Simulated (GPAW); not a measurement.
# Cost against accuracy in the optics of TlCl, part 2 of 2

Settings are changed, step by step, from a base run on TlCl. The cell comes from an older database entry, whose edges can differ from later determinations, mostly by under a per cent.

GPAW 26.7.0; DFT, revPBE, plane-wave PAW (GPAW data sets), scalar-relativistic, RPA, optical limit.

So far, electronic dielectric constant ε∞, mean over x, y and z (by symmetry where fewer were run): step 4 (dielectric function, RPA) 4.79.

The database entry behind the starting cell differs from later determinations by our own check (0.1 to 0.3 % short, probably kX units), so it need not match the best structure at ambient conditions.

## 7. One more variant (continued)

Level of this step: DFT, revPBE, plane-wave PAW (GPAW data sets), scalar-relativistic, linear-response TDDFT with the long-range kernel, α = 2.5, optical limit (GPAW).

The Im ε has structure finer than the step of the table below, so its rows give means over 0.5 eV, whole bins alone (the curve runs from 0 to 16.4 eV). Peaks (eV: height): sound run 4.29: 6.14, 4.52: 6.58, 5.12: 11.6, 5.47: 11.7, 6.02: 7.03, 7.32: 4.01, 7.91: 3.68; this run 2.17: 211, 2.55: 69.1, 3.06: 41.4.

The runs together. Im ε against photon energy; means over each step:

| photon energy (eV) | sound run | this run |
| --- | --- | --- |
| 0.5 | 0.00737 | 0.159 |
| 1.0 | 0.0164 | 0.451 |
| 1.5 | 0.0307 | 1.55 |
| 2.0 | 0.0759 | 52.7 |
| 2.5 | 0.530 | 31.0 |
| 3.0 | 1.54 | 14.2 |
| 3.5 | 1.59 | 12.1 |
| 4.0 | 3.69 | 5.01 |
| 4.5 | 5.06 | 4.75 |
| 5.0 | 8.21 | 2.94 |
| 5.5 | 9.31 | 1.88 |
| 6.0 | 5.33 | 1.90 |
| 6.5 | 3.79 | 1.55 |
| 7.0 | 3.18 | 1.78 |
| 7.5 | 2.75 | 1.51 |
| 8.0 | 2.88 | 1.67 |
| 8.5 | 2.35 | 1.26 |
| 9.0 | 1.25 | 0.660 |
| 9.5 | 1.10 | 0.954 |
| 10.0 | 1.48 | 1.37 |
| 10.5 | 1.78 | 1.46 |
| 11.0 | 1.69 | 1.19 |
| 11.5 | 1.17 | 0.838 |
| 12.0 | 0.825 | 0.689 |
| 12.5 | 1.10 | 0.954 |
| 13.0 | 1.06 | 0.995 |
| 13.5 | 1.21 | 1.20 |
| 14.0 | 1.42 | 1.12 |
| 14.5 | 1.23 | 1.08 |
| 15.0 | 1.26 | 0.976 |
| 15.5 | 1.09 | 0.894 |
| 16.0 | 0.958 | 0.782 |

## 8. Local-field cutoff, 130 eV

The size of the dielectric matrix is changed.

This step: DFT, revPBE, plane-wave PAW (GPAW data sets), scalar-relativistic, RPA, optical limit (GPAW 26.7.0).

Contents of df.py:

```python
from gpaw.response.df import DielectricFunction

df = DielectricFunction('full.gpw', frequencies={'type': 'nonlinear', 'domega0': 0.03, 'omega2': 8},
                        ecut=130,
                        eta=0.05,
                        nbands=24,
                        txt='df.txt')
for direction in ['x']:
    df.get_dielectric_function(xc='RPA', direction=direction, filename=f'df_{direction}.csv')
```

Run with:

```sh
OMP_NUM_THREADS=1 python df.py
```

Numbers of over 12 decimals in the logs are rounded to 6 here.

Log:

```text
Using integrator: PointIntegrator
NonLinearFrequencyDescriptor(from 0.000 to 35.512 eV, 418 points)
Nonperiodic BCs:  [False False False]
Using integrator: PointIntegrator
NonLinearFrequencyDescriptor(from 0.000 to 35.512 eV, 418 points)
Nonperiodic BCs:  [False False False]

Calculating chi0 body with:
    Ground state adapter containing:
    Number of spins: 1
    Number of kpoints: 729
    Number of irreducible kpoints: 35
    Number of completely occupied states: 10
    Number of partially occupied states: 10

    Linear response parametrization:
    q_c: [0.0, 0.0, 0.0]
[...]
Calculating chi0 optical extensions with:
    Ground state adapter containing:
    Number of spins: 1
    Number of kpoints: 729
    Number of irreducible kpoints: 35
    Number of completely occupied states: 10
    Number of partially occupied states: 10

    Linear response parametrization:
    Number of frequency points: 418
    Planewave cutoff: 130.0
    Number of bands: 24
    Number of planewaves: 179
    Broadening (eta): 0.05
Integrating chi0 head and wings.

Symmetries of q_c:
    Direct symmetries (Uq -> q): 48
    Indirect symmetries (TUq -> q): 0
In total 48 allowed symmetries.

35 groups of equivalent kpoints. 95.198903% reduction.

Integral kind: spectral function wings
```

Run time: 12 s. Hardware: 1 thread of Arm Neoverse V1, shared host; peak memory 0.82 GiB.

Read-outs, printed or worked out from the files:

```
electronic dielectric constant ε∞, mean over x, y and z (by symmetry where fewer were run) : 4.761
centre of weight of the strongest loss peak in the window                                  : 9.237 eV
```

The Im ε has structure finer than the step of the table below, so its rows give means over 0.5 eV, whole bins alone (the curve runs from 0 to 16.4 eV). Peaks (eV: height): base run 4.29: 6.14, 4.52: 6.58, 5.12: 11.6, 5.47: 11.7, 6.02: 7.03, 7.32: 4.01, 7.91: 3.68; local-field cutoff, 130 eV 4.29: 5.92, 4.52: 6.60, 5.12: 11.6, 5.47: 12.0, 6.02: 7.13, 7.32: 4.11, 7.91: 3.73.

The runs together. Im ε against photon energy; means over each step:

| photon energy (eV) | base run | local-field cutoff, 130 eV |
| --- | --- | --- |
| 0.5 | 0.00737 | 0.00723 |
| 1.0 | 0.0164 | 0.0161 |
| 1.5 | 0.0307 | 0.0300 |
| 2.0 | 0.0759 | 0.0738 |
| 2.5 | 0.530 | 0.512 |
| 3.0 | 1.54 | 1.48 |
| 3.5 | 1.59 | 1.52 |
| 4.0 | 3.69 | 3.47 |
| 4.5 | 5.06 | 4.96 |
| 5.0 | 8.21 | 8.15 |
| 5.5 | 9.31 | 9.52 |
| 6.0 | 5.33 | 5.45 |
| 6.5 | 3.79 | 3.84 |
| 7.0 | 3.18 | 3.21 |
| 7.5 | 2.75 | 2.81 |
| 8.0 | 2.88 | 2.91 |
| 8.5 | 2.35 | 2.37 |
| 9.0 | 1.25 | 1.27 |
| 9.5 | 1.10 | 1.08 |
| 10.0 | 1.48 | 1.42 |
| 10.5 | 1.78 | 1.69 |
| 11.0 | 1.69 | 1.69 |
| 11.5 | 1.17 | 1.23 |
| 12.0 | 0.825 | 0.893 |
| 12.5 | 1.10 | 1.16 |
| 13.0 | 1.06 | 1.01 |
| 13.5 | 1.21 | 1.13 |
| 14.0 | 1.42 | 1.36 |
| 14.5 | 1.23 | 1.16 |
| 15.0 | 1.26 | 1.23 |
| 15.5 | 1.09 | 1.07 |
| 16.0 | 0.958 | 0.944 |

ε∞ goes from 4.79 to 4.76 and the centre of weight of the strongest loss peak goes from 9.21 to 9.24 eV, at 1.3 times the base run's time with the bands' step included (this step alone took 12 s, against 4.5 s).

## 9. Cost and result

Missteps, static runs and runs along another axis are left out of this table.

Times include the step that made the bands; memory is that of the last step alone.

Times are for 1 thread of Arm Neoverse V1, shared host. The series side by side:

| no. | run | electronic dielectric constant ε∞, mean over x, y and z (by symmetry where fewer were run) | time | memory (GiB) |
| --- | --- | --- | --- | --- |
| 1 | dielectric function, RPA | 4.785 | 23 s | 0.23 |
| 2 | ALDA kernel | 5.002 | 25 s | 0.63 |
| 3 | long-range kernel, α = 0.5 with scissors of 1.5 eV | 4.475 | 23 s | 0.23 |
| 4 | local-field cutoff, 130 eV | 4.761 | 30 s | 0.82 |

## 10. Summary of results

| Property | Result |
| --- | --- |
| electronic dielectric constant ε∞, mean over x, y and z (by symmetry where fewer were run) (RPA) | 4.79 |
| centre of weight of the strongest loss peak in the window, first axis | 9.21 eV |

In words: ε∞, missteps apart, moves most in “long-range kernel, α = 0.5 with scissors of 1.5 eV” (-6 %) and “ALDA kernel” (+5 %). It changes by under 1 % in “local-field cutoff, 130 eV”. On the mesh the gap is 2.43 eV and the least direct gap 2.43 eV. Across the runs of step 9 the electronic dielectric constant ε∞, mean over x, y and z (by symmetry where fewer were run) runs from 4.48 (long-range kernel, α = 0.5 with scissors of 1.5 eV) to 5.00 (ALDA kernel). In the base spectrum excitons and phonon-assisted transitions are missing; revPBE gaps are as a rule too small, which pulls the onset down and ε∞ up, while the missing spin-orbit coupling works the other way with such heavy atoms. Long-range and bootstrap kernels model the attraction of electron and hole only roughly. Spin-orbit coupling is left out although heavy atoms are present. The curves end at 16 eV, about where the summed bands run out. In the base run the sum runs over mesh points 0.18 Å⁻¹ apart with no interpolation, so peaks are partly noise of the mesh and static values carry its error.

[Machine, clock and banner lines and Python warnings are left out of the logs.]

[Logs are printed without paths, hosts, clocks, repeated set-up lines and the standing remarks that a program may print on its own settings, such as how far it seeks lower states.]

[Hosts, paths, dates, database ids (printed as entryN), source tags and the programs' standing remarks are cut or masked in the printed files.]
